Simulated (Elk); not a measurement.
**Collinear magnetic orders of SrMn2As2 with Elk**

Wanted: the moments of SrMn2As2 and the energy of each order that was tried.

Method: PBE; all-electron APW+lo, Dirac cores, scalar-relativistic bands, in Elk 11.2.3 (patched build).

**Measured values to reproduce.**

For SrMn2As2, trigonal CaAl2Si2-type (bulk crystal), “Metallic behavior induced by potassium doping of the trigonal antiferromagnetic insulator EuMn2As2” (2016, arxiv:1606.03969) quotes earlier work: moment (ordered moment per Mn) 3.6 ± 0.2 μB [literature value compiled in a comparison table].

### 1. Set-up

The structure is trigonal, space group P-3m1 (No. 164). Conventional cell: a = 4.076 Å, b = 4.076 Å, c = 7.351 Å, α = 90.00°, β = 90.00°, γ = 120.00°. Sr has 6 As at 3.14 Å nearest. Mn has 4 As at 2.43 to 2.48 Å nearest. Nearest to As lie 4 Mn at 2.43 to 2.48 Å and 3 Sr at 3.14 Å. Farther neighbours are not listed.

The cell comes from a database of computed structures and need not be the stable phase.

### 2. Start 1: ferro ++

Parallel moments need no larger cell; this start tests for a ferromagnetic state only.

Moments are seeded by fields in the spheres (the last three columns under atoms), set against the wanted direction and reduced each loop.

File elk.in:

```
tasks
  0
  33
  73

xctype
  20

rgkmax
  7.0

nempty
  8

swidth
  0.003675

reducebf
  0.5

epsengy
  1e-05

maxscl
  100

lmaxi
  3

spinpol
  .true.

sppath
  './'

avec
  7.70310947659 0.00000000000 0.00000000000
  -3.85155473839 6.67108849487 0.00000000000
  0.00000000000 0.00000000000 13.89225924422

atoms
  3
  'Sr.in'
  1
  0.0000000000 0.0000000000 0.0000000000   0.000000 0.000000 0.000000
  'Mn.in'
  2
  0.6666666700 0.3333333300 0.3876830000   0.000000 0.000000 -0.175000
  0.3333333300 0.6666666700 0.6123170000   0.000000 0.000000 -0.175000
  'As.in'
  2
  0.6666666700 0.3333333300 0.7179570000   0.000000 0.000000 0.000000
  0.3333333300 0.6666666700 0.2820430000   0.000000 0.000000 0.000000

ngridk
  12 12 6

plot3d
  0 0 0
  1 0 0
  0 1 0
  0 0 1
  21 21 37
```

The run is started by

```bash
> OMP_NUM_THREADS=4 elk
```

Numbers of over 12 decimals in the logs are rounded to 6 here.

The program printed:

```text
Warning(init1): few empty states an atom for a second variation :    8.000000000
 they are its basis, with spin, DFT+U, afieldc (12 by default), in Hartree-Fock and RDMFT; 30 and more for pressures
Warning(gndstate): core states of species 3 leak from the muffin-tin :   0.3189500255E-03

--- INFO.OUT ---
┌─────────────────────────┐
│ Elk code version 11.2.3 │
└─────────────────────────┘

All units are atomic (Hartree, Bohr, etc.)

┌─────────────────────────────────────────────────┐
│ Ground-state run starting from atomic densities │
└─────────────────────────────────────────────────┘

Lattice vectors :
   7.703109477       0.000000000       0.000000000
  -3.851554738       6.671088495       0.000000000
   0.000000000       0.000000000       13.89225924

Reciprocal lattice vectors :
  0.8156687019      0.4709265446      -0.000000000
   0.000000000      0.9418530892       0.000000000
   0.000000000      -0.000000000      0.4522795894

Unit cell volume      :    713.8971546
Brillouin zone volume :   0.3474593110

Muffin-tin inner radius fraction :   0.1000000000E-01

Nuclei treated as point charges

Species : 1 (Sr)
 parameters loaded from : Sr.in
 name : strontium
 nuclear charge    :   -38.00000000
 electronic charge :    38.00000000
 atomic mass :    159721.4892
 muffin-tin radius :    2.600000000
 number of radial points in muffin-tin :   1193
 inner part over the whole radius :   0.9909106339E-02
 number on inner part of muffin-tin    :    847
 approximate nuclear radius :   0.8067967193E-04
 number of mesh points to nuclear radius :    415
 atomic positions (lattice), magnetic fields (Cartesian) :
  1 :   0.00000000  0.00000000  0.00000000    0.00000000  0.00000000  0.00000000

Species : 2 (Mn)
 parameters loaded from : Mn.in
 name : manganese
 nuclear charge    :   -25.00000000
 electronic charge :    25.00000000
 atomic mass :    100145.9370
 muffin-tin radius :    2.269126015
 number of radial points in muffin-tin :    993
 inner part over the whole radius :   0.9962542016E-02
 number on inner part of muffin-tin    :    699
 approximate nuclear radius :   0.7074591925E-04
 number of mesh points to nuclear radius :    331
 atomic positions (lattice), magnetic fields (Cartesian) :
  1 :  -0.33333333  0.33333333  0.38768300    0.00000000  0.00000000 -0.17500000
  2 :   0.33333333 -0.33333333 -0.38768300    0.00000000  0.00000000 -0.17500000

Species : 3 (As)
 parameters loaded from : As.in
 name : arsenic
 nuclear charge    :   -33.00000000
 electronic charge :    33.00000000
 atomic mass :    136573.7220
 muffin-tin radius :    2.269126015
 number of radial points in muffin-tin :    993
 inner part over the whole radius :   0.9868265398E-02
 number on inner part of muffin-tin    :    701
 approximate nuclear radius :   0.7712558785E-04
 number of mesh points to nuclear radius :    342
 atomic positions (lattice), magnetic fields (Cartesian) :
  1 :  -0.33333333  0.33333333 -0.28204300    0.00000000  0.00000000  0.00000000
  2 :   0.33333333 -0.33333333  0.28204300    0.00000000  0.00000000  0.00000000

Total number of atoms per unit cell :    5
Total muffin-tin volume :    269.3823970
 ratio of muffin-tin to unit cell volume :   0.3773406229

Spin treatment :
 spin-polarised
 global magnetic field (Cartesian) :    0.000000000       0.000000000       0.000000000
 collinear magnetisation in z-direction

Number of Bravais lattice symmetries :   24
Number of crystal symmetries         :   12
Crystal has inversion symmetry
Real symmetric eigensolver will be used

k-point grid :     12    12     6
k-point offset :    0.000000000       0.000000000       0.000000000
k-point set is reduced with full crystal symmetry group
Total number of k-points :      100

Muffin-tin radius times maximum |G+k| :    7.000000000
 using average radius
Maximum |G+k| for APW functions       :    2.997472516
Maximum (1/2)|G+k|²                   :    4.492420742
Maximum |G| for potential and density :    12.00000000
Constant for pseudocharge density :    8
 order of it for each species :   15  15  15
 order of it for pair densities of each species (exact exchange by exxq0 0: 15) :   12   9   9
Radial integration step length :    1

G-vector grid sizes :     30    30    54
Number of G-vectors :    20879

Maximum angular momentum used for
 APW functions            :    8
 outer part of muffin-tin :    6
 inner part of muffin-tin :    3

Total nuclear charge    :   -154.0000000
Total core charge       :    84.00000000
Total valence charge    :    70.00000000
Total excess charge     :    0.000000000
Total electronic charge :    154.0000000

Effective Wigner radius, rₛ :    1.034368867

Number of empty states         :     40
Total number of valence states :    152
Total number of core states    :     84

Third-order local-orbitals added for an l without core states : T
Total number of local-orbitals :     94

Exchange-correlation functional :     20     0     0
 Perdew-Burke-Ernzerhof, Phys. Rev. Lett. 77, 3865 (1996)
 gradient requirement :    1
 generalised gradient approximation (GGA)

Smearing type :    3
 Fermi-Dirac
Smearing width :   0.3675000000E-02
Effective electronic temperature (K) :    1160.473216

Mixing type :    3
 Broyden mixing, J. Phys. A: Math. Gen. 17, L317 (1984)

Kohn-Sham potential initialised from atomic data

┌──────────────────────────────┐
│ Self-consistent loop started │
└──────────────────────────────┘

┌─────────────────┐
│ Loop number : 1 │
└─────────────────┘

Energies :
 Fermi                       :     0.119157
 sum of occupied eigenvalues :     -5843.7029826998
 electron kinetic            :      10247.323733172
 core electron kinetic       :      9597.5320391618
 Coulomb                     :     -19889.768408230
 Coulomb potential           :     -15577.638579880
 nuclear-nuclear             :     -1271.2165899004
 electron-nuclear            :     -21689.042045937
 Hartree                     :      3070.4902276071
 Madelung                    :     -12100.949118290
 xc potential                :     -513.15292926952
 xc effective B-field        :    -0.240271
 external B-field            :      0.000000
 exchange                    :     -370.66465663045
 correlation                 :     -7.411550
 electron entropic           :    -0.47936708388900E-02
 total energy                :     -10020.525675173
 (external B-field energy excluded from total)

Density of states at Fermi energy :    104.4399870
 (states/Hartree/unit cell)

Estimated indirect band gap :   0.3458813724E-03
 from k-point 65 to k-point 43
Estimated direct band gap   :   0.4127725397E-02
 at k-point 100

Charges :
 core                        :    84.00000000
[...]
atom 2                    :    2.489041876
  species : 3 (As)
   atom 1                    :  -0.8801625938E-01
   atom 2                    :  -0.8801625938E-01
 total in muffin-tins        :    4.799610627
 total moment                :    4.989365243

┌─────────────────┐
│ Loop number : 2 │
└─────────────────┘

Energies :
 Fermi                       :     0.121448
 sum of occupied eigenvalues :     -5843.5010590634
 electron kinetic            :      10249.177001123
 core electron kinetic       :      9597.7917201856
 Coulomb                     :     -19889.496626356
 Coulomb potential           :     -15578.088171347
 nuclear-nuclear             :     -1271.2165899004
 electron-nuclear            :     -21688.038380349
 Hartree                     :      3069.7583438929
 Madelung                    :     -12100.452540683
 xc potential                :     -514.35982229930
 xc effective B-field        :    -0.241617
 external B-field            :      0.000000
 exchange                    :     -370.62500275683
 correlation                 :     -7.411172
 electron entropic           :    -0.48500351369939E-02
 total energy                :     -10018.360649884
 (external B-field energy excluded from total)

Density of states at Fermi energy :    105.9132414
 (states/Hartree/unit cell)

Estimated indirect band gap :   0.3444574756E-03
 from k-point 69 to k-point 23
Estimated direct band gap   :   0.4359712914E-02
 at k-point 100

Charges :
 core                        :    84.00000000
 valence                     :    70.00000000
 interstitial                :    8.075330783
 muffin-tins (core leakage)
  species : 1 (Sr)
   atom 1                    :    35.90833848     (  0.2877126060E-04)
  species : 2 (Mn)
   atom 1                    :    23.82303528     ( -0.2214485697E-06)
   atom 2                    :    23.82303528     ( -0.2214485697E-06)
  species : 3 (As)
   atom 1                    :    31.18513009     (  0.3255411438E-03)
   atom 2                    :    31.18513009     (  0.3255411438E-03)
 total in muffin-tins        :    145.9246692
 total calculated charge     :    153.9988740
 total charge                :    154.0000000
 error                       :   0.1126022578E-02

Moments :
 interstitial                :   0.1965425169
 muffin-tins
  species : 1 (Sr)
   atom 1                    :  -0.2148067833E-02
  species : 2 (Mn)
   atom 1                    :    2.495526361
   atom 2                    :    2.495526361
  species : 3 (As)
   atom 1                    :  -0.8695199141E-01
   atom 2                    :  -0.8695199141E-01
 total in muffin-tins        :    4.815000671
 total moment                :    5.011543187

RMS change in Kohn-Sham potential (target) :    4.045574669     (  0.1000000000E-05)
Absolute change in total energy (target)   :    2.165025289     (  0.1000000000E-04)

[... loops 3 to 23 left out ...]

┌──────────────────┐
│ Loop number : 24 │
└──────────────────┘

Energies :
 Fermi                       :     0.239983
 sum of occupied eigenvalues :     -5828.1003972822
 electron kinetic            :      10245.412347295
 core electron kinetic       :      9596.8260949722
 Coulomb                     :     -19887.096676994
 Coulomb potential           :     -15582.278636132
 nuclear-nuclear             :     -1271.2165899004
 electron-nuclear            :     -21678.846243640
 Hartree                     :      3062.9661565461
 Madelung                    :     -12095.957358928
 xc potential                :     -490.92589801014
 xc effective B-field        :    -0.308210
 external B-field            :      0.000000
 exchange                    :     -370.31716096732
 correlation                 :     -7.405742
 electron entropic           :    -0.53959217361008E-02
 total energy                :     -10019.412628556
 (external B-field energy excluded from total)

Density of states at Fermi energy :    121.1339424
 (states/Hartree/unit cell)

Estimated indirect band gap :   0.3056450412E-04
 from k-point 27 to k-point 75
Estimated direct band gap   :   0.1668897181E-02
 at k-point 99

Charges :
 core                        :    84.00000000
 valence                     :    70.00000000
 interstitial                :    8.436467131
 muffin-tins (core leakage)
  species : 1 (Sr)
   atom 1                    :    36.01809698     (  0.2845791763E-04)
  species : 2 (Mn)
   atom 1                    :    23.52264691     ( -0.2214490742E-06)
   atom 2                    :    23.52264691     ( -0.2214490742E-06)
  species : 3 (As)
   atom 1                    :    31.25007104     (  0.3189500249E-03)
   atom 2                    :    31.25007104     (  0.3189500249E-03)
 total in muffin-tins        :    145.5635329
 total calculated charge     :    153.9989107
 total charge                :    154.0000000
 error                       :   0.1089250494E-02

Moments :
 interstitial                :   0.4036916308
 muffin-tins
  species : 1 (Sr)
   atom 1                    :   0.7830154706E-02
  species : 2 (Mn)
   atom 1                    :    2.798007567
   atom 2                    :    2.798007567
  species : 3 (As)
   atom 1                    :  -0.1062121776
   atom 2                    :  -0.1062121776
 total in muffin-tins        :    5.391420934
 total moment                :    5.795112565

RMS change in Kohn-Sham potential (target) :   0.3898488803E-07 (  0.1000000000E-05)
Absolute change in total energy (target)   :   0.3213273885E-05 (  0.1000000000E-04)

Convergence targets achieved

┌──────────────────┐
│ Loop number : 25 │
└──────────────────┘

Energies :
 Fermi                       :     0.239983
 sum of occupied eigenvalues :     -5828.1003958449
 electron kinetic            :      10245.412349393
 core electron kinetic       :      9596.8260956778
 Coulomb                     :     -19887.096678190
 Coulomb potential           :     -15582.278633454
 nuclear-nuclear             :     -1271.2165899004
 electron-nuclear            :     -21678.846248818
 Hartree                     :      3062.9661605278
 Madelung                    :     -12095.957361463
 xc potential                :     -490.92590133220
 xc effective B-field        :    -0.308210
 external B-field            :      0.000000
 exchange                    :     -370.31716117146
 correlation                 :     -7.405742
 electron entropic           :    -0.53959149529522E-02
 total energy                :     -10019.412627848
 (external B-field energy excluded from total)

Density of states at Fermi energy :    121.1337728
 (states/Hartree/unit cell)

Estimated indirect band gap :   0.3056052369E-04
 from k-point 27 to k-point 75
Estimated direct band gap   :   0.1668942055E-02
 at k-point 99

Charges :
 core                        :    84.00000000
 valence                     :    70.00000000
 interstitial                :    8.436466891
 muffin-tins (core leakage)
  species : 1 (Sr)
   atom 1                    :    36.01809694     (  0.2845791878E-04)
  species : 2 (Mn)
   atom 1                    :    23.52264706     ( -0.2214483583E-06)
   atom 2                    :    23.52264706     ( -0.2214483583E-06)
  species : 3 (As)
   atom 1                    :    31.25007103     (  0.3189500255E-03)
   atom 2                    :    31.25007103     (  0.3189500255E-03)
 total in muffin-tins        :    145.5635331
 total calculated charge     :    153.9989107
 total charge                :    154.0000000
 error                       :   0.1089250637E-02

Moments :
 interstitial                :   0.4036940907
 muffin-tins
  species : 1 (Sr)
   atom 1                    :   0.7830832706E-02
  species : 2 (Mn)
   atom 1                    :    2.798007344
   atom 2                    :    2.798007344
  species : 3 (As)
   atom 1                    :  -0.1062124398
   atom 2                    :  -0.1062124398
 total in muffin-tins        :    5.391420642
 total moment                :    5.795114733

┌──────────────────────────────┐
│ Self-consistent loop stopped │
└──────────────────────────────┘

Warning : core states of species 3 leak from the muffin-tin :   0.3189500255E-03

Wrote STATE.OUT
```

Elapsed: 12 min, on 4 threads of Arm Neoverse V2, shared host; peak memory 0.6 GiB; 47 min of CPU time.

Spin moment in the muffin-tin sphere by atom:

```csv
atom,spin moment in the muffin-tin sphere (μB)
Sr1,0.01
Mn2,2.80
Mn3,2.80
As4,-0.11
As5,-0.11
```

This step gave:

| Item | Value |
| --- | --- |
| density of states at the Fermi level | 4.452 states/eV/cell |
| moment between the spheres | 0.4037 μB |
| magnetization | 5.795 μB |
| final state | ferromagnetic |

After 25 cycles the largest moment stands at 2.80 μB.

(Continued in part 2 of 2.)

[Logs and program files are shortened in this print: banners, set-up blocks, solver, clock and traceback lines can be left out without a mark of their own.]

[Logs are printed without paths, hosts, clocks, repeated set-up lines and the standing remarks that a program may print on its own settings, such as how far it seeks lower states.]

[Hosts, paths, dates, database ids (printed as entryN), source tags and the programs' standing remarks are cut or masked in the printed files.]

[Where a cell is said to come from a database of computed structures, the database is the Materials Project.]
